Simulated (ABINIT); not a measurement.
**CsSnBr3 (Pm-3m): G0W0 in ABINIT against the bands in the self-energy**

Aim: move the bands in the self-energy of a G0W0 run on CsSnBr3 (Pm-3m) over a wide range.

Method: PBE and many-body steps on it, plane waves, in ABINIT 10.8.3.

## Step 1: Starting point

Symmetry: Pm-3m, No. 221, cubic system. The conventional cell has a = 5.839 Å, b = 5.839 Å, c = 5.839 Å, α = 90.00°, β = 90.00°, γ = 90.00°. Cs has 12 Br at 4.13 Å nearest. Nearest to Sn lie 6 Br at 2.92 Å. Br has 2 Sn at 2.92 Å and 4 Cs at 4.13 Å nearest. Farther neighbours and most contacts between anions are not listed.

The cell and positions are those that the Materials Project relaxed with its own functionals (PBE, PBE+U or r2SCAN), kept fixed. Spin-orbit coupling is left out unless a step names it.

## Step 2: Screening, 2×2×2 mesh, 616 bands, screening to 217.7 eV

This step: ABINIT 10.8.3; RPA screening on PBE, plane waves, norm-conserving pseudopotentials.

The RPA dielectric matrix is built and inverted for each q.

Contents of run.abi:

```
acell 3*1.0 Angstrom
rprim 
  5.839005610000 0.000000000000 0.000000000000
  0.000000000000 5.839005610000 0.000000000000
  0.000000000000 0.000000000000 5.839005610000
ntypat 3
znucl 55 50 35
natom 5
typat 1 2 3 3 3
xred 
  0.000000000000 0.000000000000 0.000000000000
  0.500000000000 0.500000000000 0.500000000000
  0.500000000000 0.000000000000 0.500000000000
  0.500000000000 0.500000000000 0.000000000000
  0.000000000000 0.500000000000 0.500000000000
pp_dirpath "pseudos"
pseudos "Cs.upf, Sn.upf, Br.upf"
ecut 32
ngkpt 2 2 2
nshiftk 1
shiftk 0 0 0
kptopt 1
chksymbreak 0
istwfk *1
occopt 1
irdwfk 1
optdriver 3
nband 616
ecuteps 8
inclvkb 2
awtr 1
symchi 1
indata_prefix "in"
outdata_prefix "out"
tmpdata_prefix "tmp"
```

Started as:

```bash
$ OMP_NUM_THREADS=1 mpirun -n 8 abinit run.abi > log
```

What it wrote:

```text
.Version 10.8.3 of ABINIT. v10.8.2 released Aug 2026.

 Symmetries : space group Pm -3 m (#221); Bravais cP (primitive cubic)
[... echo of the input left out ...]
== DATASET  1 ==================================================================
-   mpi_nproc: 8, omp_nthreads: 1 (-1 if OMP is not activated)

--- !DatasetInfo
iteration_state: {dtset: 1, }
dimensions: {natom: 5, nkpt: 4, mband: 616, nsppol: 1, nspinor: 1, nspden: 1, mpw: 11656, }
cutoff_energies: {ecut:  32.0, pawecutdg:  -1.0, }
electrons: {nelect:   4.40000000E+01, charge:   0.00000000E+00, occopt:   1.00000000E+00, tsmear:   1.00000000E-02, }

 SCREENING: Calculation of the susceptibility and dielectric matrices

 Based on a program developped by R.W. Godby, V. Olevano, G. Onida, and L. Reining.
 Incorporated in ABINIT by V. Olevano, G.-M. Rignanese, and M. Torrent.
.Using double precision arithmetic ; gwpc =  8

[... cell and pseudopotentials left out ...]
--------------------------------------------------------------------------------

 ==== K-mesh for the wavefunctions ====
 Number of points in the irreducible wedge :     4
[... list of points left out ...]
 Together with 48 symmetry operations and time-reversal symmetry
 yields     8 points in the full Brillouin Zone.

 ==== Q-mesh for the screening function ====
 Number of points in the irreducible wedge :     4
[... list of points left out ...]
 Together with 48 symmetry operations and time-reversal symmetry
 yields     8 points in the full Brillouin Zone.

 setmesh: FFT mesh size selected  =    45x   45x   45
          total number of points  =        91125

 vcoul_init : cutoff-mode = AUXILIARY_FUNCTION
 q-points for optical limit:   1
     1)      0.000010    0.000020    0.000030

- screening: taking advantage of time-reversal symmetry
- Maximum band index for partially occupied states nbvw = 22
- Remaining bands to be divided among processors   nbcw = 594
- Number of bands treated by each node ~74

 Number of electrons calculated from density =   44.0000; Expected =   44.0000
 average of density, n =  0.032752
 r_s =    1.9389
 omega_plasma =   17.4572 [eV]

 calculating chi0 at frequencies [eV] :
  1    0.000000E+00    0.000000E+00
  2    0.000000E+00    1.745723E+01

--------------------------------------------------------------------------------
  q-point number  1        q = ( 0.000000, 0.000000, 0.000000) [r.l.u.]
--------------------------------------------------------------------------------
[... chi0 elements left out ...]
 For q-point:  0.000010 0.000020 0.000030
  dielectric constant = 109.9804
  dielectric constant without local fields = 137.1858

  Average fulfillment of the sum rule on Im[epsilon] for q-point    1 :    106.07  [%]
[... wings left out ...]
  q-point number  2        q = ( 0.500000, 0.000000, 0.000000) [r.l.u.]
--------------------------------------------------------------------------------
[... chi0 elements left out ...]
  Average fulfillment of the sum rule on Im[epsilon] for q-point    2 :    111.00  [%]

 [... 2 further q-points ...]
```

It took 6.6 min on 8 MPI ranks of Intel Xeon Platinum 8488C (Sapphire Rapids), shared host; peak memory 7.1 GiB.

This step gave:

* ε∞ with local fields, on this mesh, along the program's q direction: 110.0
* the same without local fields: 137.2
* plasma frequency: 17.46 eV
* plane waves in the screening matrix: 1419

Local fields lower ε∞ by 20 %. The value itself is an artefact of the mesh, where one narrow direct gap carries too much weight.

## Step 3: 30 bands

This step: G0W0 on PBE, plane waves, norm-conserving pseudopotentials.

Changes to run.abi since step 2:

```diff
@@ -26,8 +26,17 @@
 irdwfk 1
-optdriver 3
-nband 616
+optdriver 4
+nband 30
+gwcalctyp 0
+ecutsigx 32
+symsigma 1
+nkptgw 2
+kptgw 
+  0.5000000000 0.5000000000 0.5000000000
+  0.0000000000 0.0000000000 0.0000000000
+bdgw 
+  19 25
+  20 25
 ecuteps 8
-inclvkb 2
-awtr 1
-symchi 1
+irdscr 1
+ppmodel 1
 indata_prefix "in"
```

What it wrote:

```text
.Version 10.8.3 of ABINIT. v10.8.2 released Aug 2026.

 Symmetries : space group Pm -3 m (#221); Bravais cP (primitive cubic)
[... echo of the input left out ...]
== DATASET  1 ==================================================================
-   mpi_nproc: 8, omp_nthreads: 1 (-1 if OMP is not activated)

--- !DatasetInfo
iteration_state: {dtset: 1, }
dimensions: {natom: 5, nkpt: 4, mband: 30, nsppol: 1, nspinor: 1, nspden: 1, mpw: 11656, }
cutoff_energies: {ecut:  32.0, pawecutdg:  -1.0, }
electrons: {nelect:   4.40000000E+01, charge:   0.00000000E+00, occopt:   1.00000000E+00, tsmear:   1.00000000E-02, }

 SIGMA: Calculation of the GW corrections

 Based on a program developped by R.W. Godby, V. Olevano, G. Onida, and L. Reining.
 Incorporated in ABINIT by V. Olevano, G.-M. Rignanese, and M. Torrent.
.Using double precision arithmetic ; gwpc =  8

[... cell and pseudopotentials left out ...]
--------------------------------------------------------------------------------

 ==== K-mesh for the wavefunctions ====
 Number of points in the irreducible wedge :     4
[... list of points left out ...]
 Together with 48 symmetry operations and time-reversal symmetry
 yields     8 points in the full Brillouin Zone.

 ==== Q-mesh for screening function ====
 Number of points in the irreducible wedge :     4
[... list of points left out ...]
 Together with 48 symmetry operations and time-reversal symmetry
 yields     8 points in the full Brillouin Zone.

 vcoul_init : cutoff-mode = AUXILIARY_FUNCTION
 q-points for optical limit:   1
     1)      0.000010    0.000020    0.000030
 setmesh: FFT mesh size selected  =    60x   60x   60
          total number of points  =       216000

 Number of electrons calculated from density =   44.0000; Expected =   44.0000
 average of density, n =  0.032752
 r_s =    1.9389
 omega_plasma =   17.4572 [eV]

 === KS Band Gaps ===
  >>>> For spin  1
   Minimum direct gap =   0.5043 [eV], located at k-point      :   0.5000  0.5000  0.5000
   Fundamental gap    =   0.5043 [eV], Top of valence bands at :   0.5000  0.5000  0.5000
                                       Bottom of conduction at :   0.5000  0.5000  0.5000
 SIGMA fundamental parameters:
 PLASMON POLE MODEL  1
 number of plane-waves for SigmaX                11633
 number of plane-waves for SigmaC and W           1419
 number of plane-waves for wavefunctions         11633
 number of bands                                    30
 number of independent spin polarizations            1
 number of spinorial components                      1
 number of k-points in IBZ                           4
 number of q-points in IBZ                           4
 number of symmetry operations                      48
 number of k-points in BZ                            8
 number of q-points in BZ                            8
 number of frequencies for dSigma/dE                 9
 frequency step for dSigma/dE [eV]                0.25
 number of omega for Sigma on real axis              0
 max omega for Sigma on real axis  [eV]           0.00
 zcut for avoiding poles [eV]                     0.10

 EPSILON^-1 parameters (SCR file):
 dimension of the eps^-1 matrix on file           1419
 dimension of the eps^-1 matrix used              1419
 number of plane-waves for wavefunctions         11633
 number of bands                                   616
 number of q-points in IBZ                           4
 number of frequencies                               2
 number of real frequencies                          1
 number of imag frequencies                          1

 matrix elements of self-energy operator (all in [eV])

 Perturbative Calculation

--- !SelfEnergy_ee
iteration_state: {dtset: 1, }
kpoint     : [   0.500,    0.500,    0.500, ]
spin       : 1
KS_gap     :    0.504
QP_gap     :    0.807
Delta_QP_KS:    0.303
data: !SigmaeeData |
     Band     E0 <VxcDFT>   SigX SigC(E0)      Z dSigC/dE  Sig(E)    E-E0       E
       19   0.267 -12.879 -16.393   4.521   0.788  -0.268 -12.085   0.794   1.061
       20   0.267 -12.879 -16.393   4.521   0.788  -0.268 -12.085   0.794   1.061
       21   0.267 -12.879 -16.393   4.521   0.788  -0.268 -12.085   0.794   1.061
       22   2.753 -13.763 -15.479   3.147   0.805  -0.242 -12.611   1.152   3.905
       23   3.258  -9.757  -6.396  -1.586   0.820  -0.220  -8.302   1.454   4.712
       24   3.258  -9.757  -6.396  -1.586   0.820  -0.220  -8.302   1.454   4.712
[...]
--- !SelfEnergy_ee
iteration_state: {dtset: 1, }
kpoint     : [   0.000,    0.000,    0.000, ]
spin       : 1
KS_gap     :    5.112
QP_gap     :    5.661
Delta_QP_KS:    0.549
data: !SigmaeeData |
     Band     E0 <VxcDFT>   SigX SigC(E0)      Z dSigC/dE  Sig(E)    E-E0       E
[...]
23   5.013  -6.093  -2.558  -2.036   0.859  -0.164  -4.805   1.287   6.300
       24   6.058  -6.382  -2.748  -1.820   0.864  -0.158  -4.815   1.567   7.625
       25   6.058  -6.382  -2.748  -1.820   0.864  -0.158  -4.815   1.567   7.625

== END DATASET(S) ==============================================================
================================================================================

 -outvars: echo values of variables after computation  --------
           etotal      0.0000000000E+00
            nband          30
             nkpt           4
          spgroup         221
 [... the other variables as echoed above ...]

 Calculation completed.
```

Elapsed: 26 s, on 8 MPI ranks; peak memory 6.2 GiB.

Numbers from this step:

- G0W0 gap on the points computed: 0.8070 eV
- starting gap on the mesh: 0.5042 eV
- k of the valence top: 0.5, 0.5, 0.5
- k of the conduction bottom: 0.5, 0.5, 0.5
- Z at the valence top: 0.805
- Z at the conduction bottom: 0.82
- least direct G0W0 gap on the computed points: 0.8070 eV

## Step 4: 40 bands

Changes to run.abi since step 3:

```diff
@@ -27,3 +27,3 @@
 optdriver 4
-nband 30
+nband 40
 gwcalctyp 0
```

What it wrote:

```text
.Version 10.8.3 of ABINIT. v10.8.2 released Aug 2026.

 Symmetries : space group Pm -3 m (#221); Bravais cP (primitive cubic)
[... echo of the input left out ...]
== DATASET  1 ==================================================================
-   mpi_nproc: 8, omp_nthreads: 1 (-1 if OMP is not activated)

--- !DatasetInfo
iteration_state: {dtset: 1, }
dimensions: {natom: 5, nkpt: 4, mband: 40, nsppol: 1, nspinor: 1, nspden: 1, mpw: 11656, }
cutoff_energies: {ecut:  32.0, pawecutdg:  -1.0, }
electrons: {nelect:   4.40000000E+01, charge:   0.00000000E+00, occopt:   1.00000000E+00, tsmear:   1.00000000E-02, }

 SIGMA: Calculation of the GW corrections

 Based on a program developped by R.W. Godby, V. Olevano, G. Onida, and L. Reining.
 Incorporated in ABINIT by V. Olevano, G.-M. Rignanese, and M. Torrent.
.Using double precision arithmetic ; gwpc =  8

[... cell and pseudopotentials left out ...]
--------------------------------------------------------------------------------

 ==== K-mesh for the wavefunctions ====
 Number of points in the irreducible wedge :     4
[... list of points left out ...]
 Together with 48 symmetry operations and time-reversal symmetry
 yields     8 points in the full Brillouin Zone.

 ==== Q-mesh for screening function ====
 Number of points in the irreducible wedge :     4
[... list of points left out ...]
 Together with 48 symmetry operations and time-reversal symmetry
 yields     8 points in the full Brillouin Zone.

 vcoul_init : cutoff-mode = AUXILIARY_FUNCTION
 q-points for optical limit:   1
     1)      0.000010    0.000020    0.000030
 setmesh: FFT mesh size selected  =    60x   60x   60
          total number of points  =       216000

 Number of electrons calculated from density =   44.0000; Expected =   44.0000
[...]
number of omega for Sigma on real axis              0
 max omega for Sigma on real axis  [eV]           0.00
 zcut for avoiding poles [eV]                     0.10

 EPSILON^-1 parameters (SCR file):
 dimension of the eps^-1 matrix on file           1419
 dimension of the eps^-1 matrix used              1419
 number of plane-waves for wavefunctions         11633
 number of bands                                   616
 number of q-points in IBZ                           4
 number of frequencies                               2
 number of real frequencies                          1
 number of imag frequencies                          1

 matrix elements of self-energy operator (all in [eV])

 Perturbative Calculation

--- !SelfEnergy_ee
iteration_state: {dtset: 1, }
kpoint     : [   0.500,    0.500,    0.500, ]
spin       : 1
KS_gap     :    0.504
QP_gap     :    0.739
Delta_QP_KS:    0.234
data: !SigmaeeData |
     Band     E0 <VxcDFT>   SigX SigC(E0)      Z dSigC/dE  Sig(E)    E-E0       E
       19   0.267 -12.879 -16.393   4.215   0.782  -0.278 -12.331   0.548   0.815
       20   0.267 -12.879 -16.393   4.215   0.782  -0.278 -12.331   0.548   0.815
       21   0.267 -12.879 -16.393   4.215   0.782  -0.278 -12.331   0.548   0.815
[...]
--- !SelfEnergy_ee
iteration_state: {dtset: 1, }
kpoint     : [   0.000,    0.000,    0.000, ]
spin       : 1
KS_gap     :    5.112
QP_gap     :    5.313
Delta_QP_KS:    0.201
data: !SigmaeeData |
     Band     E0 <VxcDFT>   SigX SigC(E0)      Z dSigC/dE  Sig(E)    E-E0       E
[...]
24   6.058  -6.382  -2.748  -2.486   0.842  -0.187  -5.416   0.967   7.025
       25   6.058  -6.382  -2.748  -2.486   0.842  -0.187  -5.416   0.967   7.025

== END DATASET(S) ==============================================================
================================================================================

 -outvars: echo values of variables after computation  --------
           etotal      0.0000000000E+00
            nband          40
             nkpt           4
          spgroup         221
 [... the other variables as echoed above ...]

 Calculation completed.
```

It took 32 s on 8 MPI ranks; peak memory 6.2 GiB; 4.2 min of CPU time.

Numbers from this step:

```yaml
g0w0_gap_on_the_points_computed: 0.7380 eV
starting_gap_on_the_mesh: 0.5042 eV
k_of_the_valence_top: 0.5, 0.5, 0.5
k_of_the_conduction_bottom: 0.5, 0.5, 0.5
z_at_the_valence_top: 0.799
z_at_the_conduction_bottom: 0.811
least_direct_g0w0_gap_on_the_computed_points: 0.7380 eV
```

## Step 5: 75 bands

Changes to run.abi since step 4:

```diff
@@ -27,3 +27,3 @@
 optdriver 4
-nband 40
+nband 75
 gwcalctyp 0
```

What it wrote:

```text
.Version 10.8.3 of ABINIT. v10.8.2 released Aug 2026.

 Symmetries : space group Pm -3 m (#221); Bravais cP (primitive cubic)
[... echo of the input left out ...]
== DATASET  1 ==================================================================
-   mpi_nproc: 8, omp_nthreads: 1 (-1 if OMP is not activated)

--- !DatasetInfo
iteration_state: {dtset: 1, }
dimensions: {natom: 5, nkpt: 4, mband: 75, nsppol: 1, nspinor: 1, nspden: 1, mpw: 11656, }
cutoff_energies: {ecut:  32.0, pawecutdg:  -1.0, }
electrons: {nelect:   4.40000000E+01, charge:   0.00000000E+00, occopt:   1.00000000E+00, tsmear:   1.00000000E-02, }

 SIGMA: Calculation of the GW corrections

 Based on a program developped by R.W. Godby, V. Olevano, G. Onida, and L. Reining.
 Incorporated in ABINIT by V. Olevano, G.-M. Rignanese, and M. Torrent.
.Using double precision arithmetic ; gwpc =  8

[... cell and pseudopotentials left out ...]
--------------------------------------------------------------------------------

 ==== K-mesh for the wavefunctions ====
 Number of points in the irreducible wedge :     4
[... list of points left out ...]
 Together with 48 symmetry operations and time-reversal symmetry
 yields     8 points in the full Brillouin Zone.

 ==== Q-mesh for screening function ====
 Number of points in the irreducible wedge :     4
[... list of points left out ...]
 Together with 48 symmetry operations and time-reversal symmetry
 yields     8 points in the full Brillouin Zone.

 vcoul_init : cutoff-mode = AUXILIARY_FUNCTION
 q-points for optical limit:   1
     1)      0.000010    0.000020    0.000030
 setmesh: FFT mesh size selected  =    60x   60x   60
          total number of points  =       216000

 Number of electrons calculated from density =   44.0000; Expected =   44.0000
[...]
number of omega for Sigma on real axis              0
 max omega for Sigma on real axis  [eV]           0.00
 zcut for avoiding poles [eV]                     0.10

 EPSILON^-1 parameters (SCR file):
 dimension of the eps^-1 matrix on file           1419
 dimension of the eps^-1 matrix used              1419
 number of plane-waves for wavefunctions         11633
 number of bands                                   616
 number of q-points in IBZ                           4
 number of frequencies                               2
 number of real frequencies                          1
 number of imag frequencies                          1

 matrix elements of self-energy operator (all in [eV])

 Perturbative Calculation

--- !SelfEnergy_ee
iteration_state: {dtset: 1, }
kpoint     : [   0.500,    0.500,    0.500, ]
spin       : 1
KS_gap     :    0.504
QP_gap     :    0.818
Delta_QP_KS:    0.314
data: !SigmaeeData |
     Band     E0 <VxcDFT>   SigX SigC(E0)      Z dSigC/dE  Sig(E)    E-E0       E
       19   0.267 -12.879 -16.393   3.485   0.772  -0.296 -12.901  -0.022   0.245
       20   0.267 -12.879 -16.393   3.485   0.772  -0.296 -12.901  -0.022   0.245
       21   0.267 -12.879 -16.393   3.485   0.772  -0.296 -12.901  -0.022   0.245
[...]
--- !SelfEnergy_ee
iteration_state: {dtset: 1, }
kpoint     : [   0.000,    0.000,    0.000, ]
spin       : 1
KS_gap     :    5.112
QP_gap     :    5.504
Delta_QP_KS:    0.392
data: !SigmaeeData |
     Band     E0 <VxcDFT>   SigX SigC(E0)      Z dSigC/dE  Sig(E)    E-E0       E
[...]
24   6.058  -6.382  -2.748  -3.062   0.829  -0.206  -5.907   0.475   6.533
       25   6.058  -6.382  -2.748  -3.062   0.829  -0.206  -5.907   0.475   6.533

== END DATASET(S) ==============================================================
================================================================================

 -outvars: echo values of variables after computation  --------
           etotal      0.0000000000E+00
            nband          75
             nkpt           4
          spgroup         221
 [... the other variables as echoed above ...]

 Calculation completed.
```

Wall time 75 s (8 MPI ranks); peak memory 6.4 GiB; 9.9 min of CPU time.

Numbers from this step:

| Quantity | Value |
| --- | --- |
| G0W0 gap on the points computed | 0.8180 eV |
| starting gap on the mesh | 0.5042 eV |
| k of the valence top | 0.5, 0.5, 0.5 |
| k of the conduction bottom | 0.5, 0.5, 0.5 |
| Z at the valence top | 0.786 |
| Z at the conduction bottom | 0.799 |
| least direct G0W0 gap on the computed points | 0.8180 eV |

(Continued in part 2 of 2.)

[Paths, hosts, dates, memory and timing lines, banners, echoed tables and standing remarks are left out of the program output.]

[Logs are printed without paths, hosts, clocks, repeated set-up lines and the standing remarks that a program may print on its own settings, such as how far it seeks lower states.]

[Runs of the session that timed out or met a known fault of the program may be left out.]

[Hosts, paths, dates, database ids (printed as entryN), source tags and the programs' standing remarks are cut or masked in the printed files.]

[G0W0 gaps are taken among the corrected bands and points alone; a level outside them can change the order at an edge.]

[Where the unnamed code stands beside ABINIT at settings called matched, ABINIT's density can come from a denser mesh and the files from another edition; pairs whose starting gaps differed by over 0.03 eV were left out, so agreement reads better than it is.]
